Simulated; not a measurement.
**LiHO: complex band structure**

How good a tunnel barrier is LiHO, and along which direction does it leak most?

Method: PBE DFT, plane waves, PAW files, in the first sound run; inputs show where later runs differ.

## Step 1: The starting structure

The structure is orthorhombic, space group Aem2 (No. 39). The conventional cell has a = 4.556 Å, b = 5.046 Å, c = 5.027 Å, α = 90.00°, β = 90.00°, γ = 90.00°. Nearest to Li lie 4 O at 1.97 to 1.99 Å. H has 1 O at 0.96 Å nearest. Nearest to O lie 1 H at 0.96 Å and 4 Li at 1.97 to 1.99 Å. Farther neighbours and most contacts between anions are not listed.

## Step 2: Band edges

The energy window and the wavevectors of the next steps follow from the band edges, so these are searched first, off the mesh as well.

Input file input.yaml:

```yaml
crystal:
  lattice:
    - [4.556129, 0.0, 0.0]
    - [0.0, 2.522808, 2.513497]
    - [0.0, -2.522808, 2.513497]
  atoms:
    - { symbol: Li, position: [0.5, 0.460073, 0.460073] }
    - { symbol: Li, position: [0.5, 0.960073, 0.960073] }
    - { symbol: H, position: [0.103061, 0.420442, 0.920442] }
    - { symbol: H, position: [0.896939, 0.920442, 0.420442] }
    - { symbol: O, position: [0.310161, 0.458342, 0.958342] }
    - { symbol: O, position: [0.689839, 0.958342, 0.458342] }
kpoints:
  mp_grid: { grid: [5, 6, 6] }
  band_path: { path: [VBM, CBM], npoints: 30 }
scf:
  occupations: { method: fixed }
hamiltonian:
  xc: pbe
output:
  eigenvalues: true
```

The run is started by

```console
> dft run input.yaml --threads 2 --pin off --max-ram 4096MiB --backend cpu --events-out ev --progress --plain --runs-dir out
```

Numbers of over 12 decimals in the logs are rounded to 6 here.

The log of the run:

```text
Engine: dft, aarch64-unknown-linux-gnu
Pseudopotentials: kind: paw
Pseudopotential: Li, paw, valence charge 3, recommended cutoff 420 eV (normal), Li.paw
Pseudopotential: H, paw, valence charge 1, recommended cutoff 420 eV (normal), H.paw
Pseudopotential: O, paw, valence charge 6, recommended cutoff 420 eV (normal), O.paw
Functional definition: PBE
  parameter kappa = 0.804
  parameter beta = 0.066725
  exchange = pbe_x(kappa = kappa, mu = beta*pi^2/3)
  correlation = pbe_c(beta = beta)
Crystal: 6 atoms, lattice volume = 57.781 Å³
Basis set: ecut = 420 eV, 1155 PW (Γ)
Bands: 16, of which v1, the nominal top of the filled ones, is band 10 counted from 1 (9 counted from 0)
Symmetry: 4 space group operations
Space group: Aem2 (ITA 39), of the structure as read, at distance tolerance 3.9e-5 Å
k-points: 39 of 180 (time reversal used)
Non-local potential: Li, projectors of the file, l = 0: 3, l = 1: 2, l = 2: 1
Non-local potential: H, projectors of the file, l = 0: 2, l = 1: 1
Non-local potential: O, projectors of the file, l = 0: 2, l = 1: 2, l = 2: 1
PAW form: soft (Blöchl's): semilocal exchange-correlation on the pseudo side does not see the compensation charge
PAW one-centre angular grid: Li, 110 points (default); XC on 64 Gauss nodes
PAW one-centre angular grid: H, 110 points (default); XC on 64 Gauss nodes
PAW one-centre angular grid: O, 110 points (default); XC on 64 Gauss nodes
Initial density: superposition of atomic densities (neutral atoms: chi_scale 0, normalization atom), corrected by the library's trained network
Initial wavefunctions: pseudopotential atomic-orbital guess
Functional: x = pbe(κ = 0.804, μ = 0.219515), c = pbe(β = 0.066725)
SCF iter   1: F=—  HF=-1580.368274 eV  |F-HF|=—  |Δ(HF+E_count)|=         —  Δρ=1.18e-3  dr2=4.08e-4  ethr=1.77e-3  ⟨swp⟩=4.0  Hψ=2703  notcnv=0  defer=145
preconditioner: auto → none  [insulator: Δε(μ)=4.083 eV  Ē_g=16.218 eV  n_scr=14 (ndim 8)  ℏωp=19.5 eV  f_vac=0.101  ε∞_Penn≈2.5]
SCF iter   2: F=—  HF=-1580.367849 eV  |F-HF|=—  |Δ(HF+E_count)|=   4.25e-4  Δρ=6.68e-4  dr2=9.51e-5  ethr=2.04e-6  ⟨swp⟩=2.2  Hψ=1264  notcnv=0  defer=156
SCF iter   3: F=—  HF=-1580.367783 eV  |F-HF|=—  |Δ(HF+E_count)|=   6.56e-5  Δρ=3.09e-4  dr2=3.05e-5  ethr=4.75e-7  ⟨swp⟩=2.0  Hψ=877  notcnv=0  defer=156
SCF iter   4: F=—  HF=-1580.367706 eV  |F-HF|=—  |Δ(HF+E_count)|=   7.72e-5  Δρ=3.73e-5  dr2=2.71e-7  ethr=1.52e-7  ⟨swp⟩=2.0  Hψ=946  notcnv=0  defer=156
iter 5 did not close the SCF: its close was put off for the readings that it lacked (scf_convergence_deferred on its scf_iter line)
SCF iter   5: F=-1580.367707 eV  HF=-1580.367707 eV  |F-HF|=2.88e-8  |Δ(HF+E_count)|=   6.34e-7  Δρ=1.08e-5  dr2=1.77e-8  ethr=1.35e-9  ⟨swp⟩=2.1  Hψ=811  notcnv=0  defer=156
SCF iter   6: F=-1580.367707 eV  HF=-1580.367707 eV  |F-HF|=2.66e-10  |Δ(HF+E_count)|=   2.55e-8  Δρ=1.00e-6  dr2=2.29e-10  ethr=8.84e-11  ⟨swp⟩=6.3  Hψ=2947  notcnv=0
SCF 1 converged in 6 iterations: F = -1580.367707 eV  dr2 = 2.29e-10
  greatest PAW one-centre occupation: 1.000 electrons in one spin orbital (limit 2), on the Li atom at site 1 (counted from 0), in its partial waves of l = 0
NSCF: frozen V_eff on 52 k-points
NSCF: frozen V_eff on 52 k-points
[...]
SCF converged after 6 iterations
Free energy (F): -1580.367707 eV
Harris-Foulkes:  -1580.367707 eV  (|F-HF|=2.66e-10)
Internal energy: -1580.367707 eV  (E = F + TS)
E sigma→0 (E₀):  -1580.367707 eV
Fermi energy:    -0.353704 eV
--- Per-component energies (eV) ---
  E_band       = -267.044304
  E_kinetic    = 425.742576
  E_local      = -1315.731068  (includes V_loc(G=0)·N_el)
  E_nonlocal   = 33.746429
  E_hartree    = 464.616409
  E_xc         = -188.347378
  E_vxc        = -240.743479  (∫ρ·V_xc dr)
  E_paw        = -360.318142  (= ΣΔE_a)
  E_vpaw       = -99.293743  (= ΣTr[D̂ρ^β])
  E_aug_tail   = 0.002518  (compensation charges beyond the density's cutoff)
  E_ewald      = -640.079051
  E_smearing   = -0.000000  (= −TS)
  E_closure    = 0.000000  (closes the sum)
  Σ components = -1580.367707   (vs F -1580.367707, Δ=0.00e0)
--- Band table (eV; the first three rows and the last of 39) ---
  k-point 0: bands = [... 6 lower, -1.6361, -1.5790, -0.3746, -0.3537, 3.7290, 6.5252, 12.7577, 13.3011, ... 2 higher]
  k-point 1: bands = [... 6 lower, -1.6700, -1.4902, -0.6610, -0.4237, 4.1863, 6.9074, 11.4618, 13.3045, ... 2 higher]
  k-point 2: bands = [... 6 lower, -1.7121, -1.2411, -1.2102, -0.6117, 5.2820, 7.4961, 10.0376, 12.3170, ... 2 higher]
  k-point 38: bands = [... 6 lower, -1.5566, -1.5389, -1.1484, -1.1443, 8.1722, 8.2182, 9.4504, 9.6591, ... 2 higher]
```

The job ended after 12 s (2 threads of Arm Neoverse N1, shared host; peak memory 0.31 GiB; 18 s of CPU time).

This step gave:

```yaml
free_energy: -1580.3677 eV
fermi_energy: -0.3537 eV
gap_on_the_k_mesh: 4.083 eV
gap_on_path: 4.083 eV, by band count; negative where bands overlap
direct_gap_on_path: 4.083 eV
edge_places_on_path: 0, 0 1/A along the path
```

Levels at VBM (eV): -4.77, -3.69, -1.28, -1.23, -0.02, 0.00, 4.08, 6.88.

The searched edges give 4.08 eV, as on the mesh.

## Step 3: Complex bands, plane (100), k-mesh 6×6×5

This step: PBE DFT, plane waves, PAW files; complex bands by layer matching along the plane's normal.

The same crystal is laid in a cell whose first two vectors span the (100) plane (indices of the standard conventional cell, whose axes can be ordered otherwise than in the bulk input). At fixed energy and wavevector in the plane the solver finds all kz, real and complex. A few wavevectors are listed, (0, 0) and (0.5, 0) in units of the plane's reciprocal vectors; the slowest state needn't be among them.

Input file input.yaml:

```yaml
crystal:
  lattice:
    - [3.5612115037, 0.0, 0.0]
    - [-0.01316772, 3.5611871595, 0.0]
    - [0.0, 0.0, 4.556129]
  atoms:
    - { symbol: Li, position: [0.539927, 0.539927, 0.5] }
    - { symbol: Li, position: [0.039927, 0.039927, 0.5] }
    - { symbol: H, position: [0.579558, 0.079558, 0.103061] }
    - { symbol: H, position: [0.079558, 0.579558, 0.896939] }
    - { symbol: O, position: [0.541658, 0.041658, 0.310161] }
    - { symbol: O, position: [0.041658, 0.541658, 0.689839] }
kpoints:
  mp_grid: { grid: [6, 6, 5] }
scf:
  occupations: { method: fixed }
hamiltonian:
  xc: pbe
output:
  eigenvalues: true
  transmission:
    leads: [[0, 0]]
    kpoints: [[0.0, 0.0], [0.5, 0.0]]
    e_range: [-1.0, 5.08]
    de: 0.12
```

The log of the run:

```text
[...]
Crystal: 6 atoms, lattice volume = 57.781 Å³
Basis set: ecut = 420 eV, 1155 PW (Γ)
Bands: 16, of which v1, the nominal top of the filled ones, is band 10 counted from 1 (9 counted from 0)
Symmetry: 4 space group operations
[...]
k-points: 39 of 180 (time reversal used)
[...]
SCF iter   1: F=—  HF=-1580.368452 eV  |F-HF|=—  |Δ(HF+E_count)|=         —  Δρ=1.18e-3  dr2=4.01e-4  ethr=1.77e-3  ⟨swp⟩=4.0  Hψ=2706  notcnv=0  defer=144
[...]
SCF iter   6: F=-1580.367710 eV  HF=-1580.367710 eV  |F-HF|=2.49e-10  |Δ(HF+E_count)|=   2.06e-8  Δρ=1.04e-6  dr2=3.05e-10  ethr=7.75e-11  ⟨swp⟩=6.4  Hψ=3000  notcnv=0
SCF 1 converged in 6 iterations: F = -1580.367710 eV  dr2 = 3.05e-10
[...]
transmission: 6 of 12 steps passed
transmission: 12 of 12 steps passed
SCF converged after 6 iterations
Free energy (F): -1580.367710 eV
[...]
Internal energy: -1580.367710 eV  (E = F + TS)
E sigma→0 (E₀):  -1580.367710 eV
Fermi energy:    -0.353710 eV
[...]
--- Band table (eV; the first three rows and the last of 39) ---
  k-point 0: bands = [... 6 lower, -1.6361, -1.5790, -0.3746, -0.3537, 3.7290, 6.5252, 12.7577, 13.3011, ... 2 higher]
  k-point 1: bands = [... 6 lower, -1.5881, -1.5573, -0.4243, -0.4069, 4.0891, 6.9524, 12.1236, 12.2965, ... 2 higher]
  k-point 2: bands = [... 6 lower, -1.5041, -1.4990, -0.5161, -0.5051, 4.7249, 7.9180, 10.8836, 11.8519, ... 2 higher]
  k-point 38: bands = [... 6 lower, -1.5566, -1.5389, -1.1484, -1.1443, 8.1722, 8.2182, 9.4504, 9.6591, ... 2 higher]
--- Transmission ---
  basis      : 109 plane waves across, 6 finite elements along
  points     : 2, as listed
  energies   : 51 from -1.000000 to 5.000000 eV about the Fermi level, 0.120000 eV apart; the leads are filled to 2.041373 eV, and channels, transmission and decay are at 2.000000 eV
  crystal 0  : H2O2Li2, at the sites [0, 0], period 4.5561 Å: whole cells are its period
    offset         : up to 0.0000 Å between an atom of the period and one for which it stands
    channels       : 0.000000e0 a spin
    conductance    : none, the energies end too early or step too widely for 300 K: set another output.transmission.e_range or a lower de, or, where they end at an eighth of basis.ecutwfc, a higher one
    slowest decay  : 0.5138 /Å at (0.0000, 0.0000)
```

Run time: 10 s. Hardware: 2 threads; peak memory 0.34 GiB; 18 s of CPU time.

This step gave:

| Quantity | Value |
| --- | --- |
| level to which the leads are filled | 2.041 eV from the Fermi level |
| decay constant at the filling level, zone centre | 0.5138 Å⁻¹ |
| decay constant at the filling level, slowest listed point | 0.5138 Å⁻¹ |

K parallel (0, 0); values up to 1.5 1/Å, a degenerate pair printed once or twice; energies at which all values exceed this have no row. The Im kz of the slowest decaying states by energy, zero at the highest filled level on the SCF mesh:

```tsv
energy (eV)	decay 1 (Å⁻¹)	decay 2 (Å⁻¹)	decay 3 (Å⁻¹)	decay 4 (Å⁻¹)
-1.000	0.314	0.359	0.527	0.909
-0.520	0.409	0.423	0.570	0.897
-0.040	0.572	0.883	-	-
0.440	0.606	0.627	0.866	-
1.040	0.576	0.826	0.855	0.860
1.520	0.548	0.814	0.966	0.985
2.000	0.514	0.788	1.07	1.09
2.480	0.469	0.758	1.16	1.20
2.960	0.409	0.725	1.34	1.35
3.440	0.324	0.688	1.34	1.35
4.040	0.0887	0.635	1.33	1.34
4.520	0.586	1.32	1.33	1.38
5.000	0.530	1.30	1.31	1.34
```

K parallel (0.5, 0); values up to 1.5 1/Å, a degenerate pair printed once or twice; energies at which all values exceed this have no row. The Im kz of the slowest decaying states by energy, zero at the highest filled level on the SCF mesh:

```tsv
energy (eV)	decay 1 (Å⁻¹)	decay 2 (Å⁻¹)	decay 3 (Å⁻¹)	decay 4 (Å⁻¹)
-1.00	0.996	-	-	-
-0.76	0.376	0.376	0.799	-
-0.40	0.435	0.435	0.800	1.48
-0.04	0.611	0.611	1.00	1.42
0.20	0.678	1.07	1.38	-
0.44	0.732	1.11	1.34	-
0.80	0.800	1.15	1.28	-
1.16	0.857	0.857	1.18	1.18
1.40	0.889	1.18	1.19	-
1.64	0.916	1.14	1.20	-
2.00	0.949	1.08	1.21	-
2.36	0.973	1.03	1.22	-
2.60	0.984	0.984	0.994	1.22
2.84	0.963	0.991	1.22	-
3.20	0.917	0.996	1.22	-
3.56	0.873	0.873	0.994	1.21
3.80	0.844	0.844	0.990	1.21
4.04	0.815	0.984	1.20	-
4.40	0.771	0.771	0.971	1.20
4.76	0.725	0.953	1.18	-
5.00	0.693	0.693	0.939	1.18
```

At the listed wavevectors the last open channel is at -0.04 eV and the next at +4.16 eV on the grid. At +2.00 eV, the grid energy nearest the filling level (the middle of the gap on the SCF mesh), the slowest state at the listed wavevectors decays with κ = 0.514 Å⁻¹, its amplitude falling by e over 1.9 Å. Through 1 nm of this crystal that state's transmission falls by exp(−2 × 0.514 Å⁻¹ × 10 Å) = 3.4e-5.

## Step 4: Decay over the two-dimensional zone, plane (100), k-mesh 6×6×5

The listed points could miss the slowest state, so one energy near mid-gap is solved on a mesh of 12×12.

input.yaml, as its differences from that of step 3:

```diff
@@ -20,6 +20,2 @@
   eigenvalues: true
-  transmission:
-    leads: [[0, 0]]
-    kpoints: [[0.0, 0.0], [0.5, 0.0]]
-    e_range: [-1.0, 5.08]
-    de: 0.12
+  transmission: { leads: [[0, 0]], kmesh: [12, 12], e_range: [2.04, 2.05], de: 0.05 }
```

The log of the run:

```text
[...]
Crystal: 6 atoms, lattice volume = 57.781 Å³
Basis set: ecut = 420 eV, 1155 PW (Γ)
Bands: 16, of which v1, the nominal top of the filled ones, is band 10 counted from 1 (9 counted from 0)
Symmetry: 4 space group operations
[...]
k-points: 39 of 180 (time reversal used)
[...]
SCF iter   1: F=—  HF=-1580.368452 eV  |F-HF|=—  |Δ(HF+E_count)|=         —  Δρ=1.18e-3  dr2=4.01e-4  ethr=1.77e-3  ⟨swp⟩=4.0  Hψ=2706  notcnv=0  defer=144
[...]
SCF iter   6: F=-1580.367710 eV  HF=-1580.367710 eV  |F-HF|=2.49e-10  |Δ(HF+E_count)|=   2.06e-8  Δρ=1.04e-6  dr2=3.05e-10  ethr=7.75e-11  ⟨swp⟩=6.4  Hψ=3000  notcnv=0
SCF 1 converged in 6 iterations: F = -1580.367710 eV  dr2 = 3.05e-10
[...]
transmission: 48 of 258 steps passed
transmission: 72 of 258 steps passed
[...]
transmission: 258 of 258 steps passed
SCF converged after 6 iterations
Free energy (F): -1580.367710 eV
[...]
Internal energy: -1580.367710 eV  (E = F + TS)
E sigma→0 (E₀):  -1580.367710 eV
Fermi energy:    -0.353710 eV
[...]
--- Band table (eV; the first three rows and the last of 39) ---
  k-point 0: bands = [... 6 lower, -1.6361, -1.5790, -0.3746, -0.3537, 3.7290, 6.5252, 12.7577, 13.3011, ... 2 higher]
  k-point 1: bands = [... 6 lower, -1.5881, -1.5573, -0.4243, -0.4069, 4.0891, 6.9524, 12.1236, 12.2965, ... 2 higher]
  k-point 2: bands = [... 6 lower, -1.5041, -1.4990, -0.5161, -0.5051, 4.7249, 7.9180, 10.8836, 11.8519, ... 2 higher]
  k-point 38: bands = [... 6 lower, -1.5566, -1.5389, -1.1484, -1.1443, 8.1722, 8.2182, 9.4504, 9.6591, ... 2 higher]
--- Transmission ---
  basis      : 109 plane waves across, 6 finite elements along
  points     : 43, standing for a mesh of 12 x 12
  energies   : 1 from 2.040000 to 2.040000 eV about the Fermi level; the leads are filled to 2.041373 eV, and channels, transmission and decay are at 2.040000 eV
  crystal 0  : H2O2Li2, at the sites [0, 0], period 4.5561 Å: whole cells are its period
[...]
channels       : 0.000000e0 a spin
    conductance    : none, crystal 0 has no channel at the energies, or these end too early or step too widely for 300 K: set another output.transmission.e_range or a lower de, or, where they end at an eighth of basis.ecutwfc, a higher one
    slowest decay  : 0.5105 /Å at (0.0000, 0.0000)
```

Elapsed: 19 s, on 2 threads; peak memory 0.34 GiB.

This step gave:

```yaml
least_decay_constant_on_the_mesh: 0.5105 Å⁻¹
```

Slowest decay constant (1/Å; 0 where a channel is open) over k1 and k2. At 2.0400 eV from the Fermi level.

Values, 12 rows by 12 columns:
```
0.73 0.70 0.75 0.86 0.93 1.01 0.94 1.02 0.94 0.87 0.76 0.71
0.84 0.75 0.73 0.78 0.89 0.93 0.90 0.95 0.90 0.79 0.74 0.76
0.90 0.86 0.78 0.75 0.79 0.86 0.85 0.87 0.81 0.76 0.79 0.87
1.01 0.93 0.89 0.79 0.72 0.69 0.69 0.70 0.73 0.81 0.90 0.94
1.07 1.01 0.93 0.86 0.69 0.58 0.55 0.58 0.70 0.87 0.95 1.02
0.95 0.94 0.90 0.85 0.69 0.55 0.51 0.55 0.69 0.85 0.90 0.94
1.07 1.02 0.95 0.87 0.70 0.58 0.55 0.58 0.69 0.86 0.93 1.01
1.01 0.94 0.90 0.81 0.73 0.70 0.69 0.69 0.72 0.79 0.89 0.93
0.90 0.87 0.79 0.76 0.81 0.87 0.85 0.86 0.79 0.75 0.78 0.86
0.84 0.76 0.74 0.79 0.90 0.95 0.90 0.93 0.89 0.78 0.73 0.75
0.73 0.71 0.76 0.87 0.94 1.02 0.94 1.01 0.93 0.86 0.75 0.70
0.70 0.73 0.84 0.90 1.01 1.07 0.95 1.07 1.01 0.90 0.84 0.73
```
Columns: k1 (b1) from -0.5 to 0.417; rows upwards: k2 (b2) from -0.5 to 0.417.

The least value on the mesh is 0.510 Å⁻¹ at +2.04 eV. At that energy the listed points give about 0.510 Å⁻¹ by interpolation, so the mesh holds no clearly slower state.

## Step 5: Complex bands, plane (001), k-mesh 5×9×9

The same for the (001) plane, at (0, 0) and (0.5, 0), to see how the decay depends on direction.

Input file input.yaml:

```yaml
crystal:
  lattice:
    - [4.556129, 0.0, 0.0]
    - [0.0, 5.045616, 0.0]
    - [0.0, 2.522808, 2.513497]
  atoms:
    - { symbol: Li, position: [0.5, 0.539927, 0.920146] }
    - { symbol: Li, position: [0.5, 0.039927, 0.920146] }
    - { symbol: H, position: [0.896939, 0.579558, 0.340884] }
    - { symbol: H, position: [0.103061, 0.079558, 0.340884] }
    - { symbol: O, position: [0.689839, 0.541658, 0.416684] }
    - { symbol: O, position: [0.310161, 0.041658, 0.416684] }
kpoints:
  mp_grid: { grid: [5, 9, 9] }
scf:
  occupations: { method: fixed }
hamiltonian:
  xc: pbe
output:
  eigenvalues: true
  transmission:
    leads: [[0, 0]]
    kpoints: [[0.0, 0.0], [0.5, 0.0]]
    e_range: [-1.0, 5.08]
    de: 0.12
```

The log of the run:

```text
[...]
Crystal: 6 atoms, lattice volume = 57.781 Å³
Basis set: ecut = 420 eV, 1155 PW (Γ)
Bands: 16, of which v1, the nominal top of the filled ones, is band 10 counted from 1 (9 counted from 0)
Symmetry: 4 space group operations
[...]
k-points: 75 of 405 (time reversal used)
[...]
SCF iter   1: F=—  HF=-1580.368326 eV  |F-HF|=—  |Δ(HF+E_count)|=         —  Δρ=1.18e-3  dr2=4.03e-4  ethr=1.77e-3  ⟨swp⟩=4.0  Hψ=5199  notcnv=0  defer=279
[...]
SCF iter   6: F=-1580.367773 eV  HF=-1580.367773 eV  |F-HF|=2.25e-10  |Δ(HF+E_count)|=   2.50e-8  Δρ=1.06e-6  dr2=2.90e-10  ethr=7.54e-11  ⟨swp⟩=6.4  Hψ=5641  notcnv=0
SCF 1 converged in 6 iterations: F = -1580.367773 eV  dr2 = 2.90e-10
[...]
transmission: 4 of 8 steps passed
transmission: 8 of 8 steps passed
SCF converged after 6 iterations
Free energy (F): -1580.367773 eV
[...]
Internal energy: -1580.367773 eV  (E = F + TS)
E sigma→0 (E₀):  -1580.367773 eV
Fermi energy:    -0.353688 eV
[...]
--- Band table (eV; the first three rows and the last of 75) ---
  k-point 0: bands = [... 6 lower, -1.6361, -1.5790, -0.3746, -0.3537, 3.7291, 6.5252, 12.7575, 13.3011, ... 2 higher]
  k-point 1: bands = [... 6 lower, -1.6587, -1.5176, -0.6378, -0.4054, 4.1288, 6.8683, 12.0226, 12.5157, ... 2 higher]
  k-point 2: bands = [... 6 lower, -1.7183, -1.3412, -1.1431, -0.5365, 4.9782, 7.4677, 11.0743, 11.4224, ... 2 higher]
  k-point 74: bands = [... 6 lower, -1.5546, -1.1611, -1.1090, -0.8583, 6.3431, 8.7255, 9.5816, 10.6061, ... 2 higher]
--- Transmission ---
  basis      : 207 plane waves across, 4 finite elements along
  points     : 2, as listed
[...]
crystal 0  : Li2H2O2, at the sites [0, 0], period 2.5135 Å: whole cells are its period
[...]
channels       : 0.000000e0 a spin
[...]
slowest decay  : 0.4351 /Å at (0.0000, 0.0000)
```

Wall time 38 s (2 threads); peak memory 0.5 GiB.

Numbers from this step:

```
free energy                                               : -1580.3678 eV
decay constant at the filling level, zone centre          : 0.4351 Å⁻¹
decay constant at the filling level, slowest listed point : 0.4351 Å⁻¹
```

K parallel (0, 0); values up to 1.5 1/Å, a degenerate pair printed once or twice; energies at which all values exceed this have no row. The Im kz of the slowest decaying states by energy, zero at the highest filled level on the SCF mesh:

```tsv
energy (eV)	decay 1 (Å⁻¹)	decay 2 (Å⁻¹)	decay 3 (Å⁻¹)	decay 4 (Å⁻¹)
-1.00	0.775	0.842	1.01	1.06
-0.76	0.616	0.868	1.07	1.10
-0.52	0.324	0.888	1.07	1.16
-0.28	0.266	0.904	1.08	1.19
-0.04	0.387	0.917	1.08	1.22
0.20	0.225	0.458	0.503	0.927
0.44	0.306	0.505	0.703	0.934
0.68	0.356	0.538	0.835	0.940
0.92	0.390	0.562	0.939	0.943
1.16	0.413	0.580	0.946	1.03
1.40	0.427	0.593	0.926	0.968
1.64	0.435	0.601	0.881	1.01
1.88	0.436	0.606	0.854	1.04
2.12	0.433	0.609	0.832	1.05
2.36	0.424	0.608	0.812	1.04
2.60	0.410	0.606	0.793	1.03
2.84	0.390	0.601	0.773	1.02
3.08	0.363	0.594	0.753	1.01
3.32	0.328	0.586	0.733	1.01
3.56	0.280	0.575	0.712	0.995
3.80	0.213	0.563	0.691	0.985
4.04	0.0851	0.549	0.668	0.974
4.28	0.532	0.644	0.963	1.11
4.52	0.514	0.618	0.951	1.12
4.76	0.492	0.591	0.939	1.12
5.00	0.468	0.561	0.926	1.12
```

K parallel (0.5, 0); values up to 1.5 1/Å, a degenerate pair printed once or twice; energies at which all values exceed this have no row. Im kz of the slowest decaying states against energy, zero at the highest filled level on the SCF mesh:

```tsv
energy (eV)	decay 1 (Å⁻¹)	decay 2 (Å⁻¹)	decay 3 (Å⁻¹)	decay 4 (Å⁻¹)
-1.000	0.338	0.410	0.961	1.25
-0.520	0.489	1.23	1.25	1.40
-0.040	0.304	0.328	0.668	1.21
0.440	0.572	0.650	0.769	1.20
1.040	0.703	0.851	0.853	1.18
1.520	0.752	0.900	0.968	1.13
2.000	0.775	0.936	1.08	1.08
2.480	0.784	0.967	1.03	1.10
2.960	0.783	0.975	0.994	1.00
3.440	0.775	0.816	0.955	1.05
4.040	0.627	0.755	0.908	1.08
4.520	0.468	0.734	0.870	1.09
5.000	0.249	0.706	0.830	1.09
```

At the listed wavevectors the last open channel is at -0.04 eV and the next at +4.16 eV on the grid. At +2.00 eV, the grid energy nearest the filling level (the middle of the gap on the SCF mesh), the slowest state at the listed wavevectors decays with κ = 0.435 Å⁻¹, its amplitude falling by e over 2.3 Å; the first such run, plane (100), gave 0.514 Å⁻¹.

(Part 1 of 2 ends here.)

[Logs are printed without paths, hosts, clocks, repeated set-up lines and the standing remarks that a program may print on its own settings, such as how far it seeks lower states.]

[Hosts, paths, dates, database ids (printed as entryN), source tags and the programs' standing remarks are cut or masked in the printed files.]
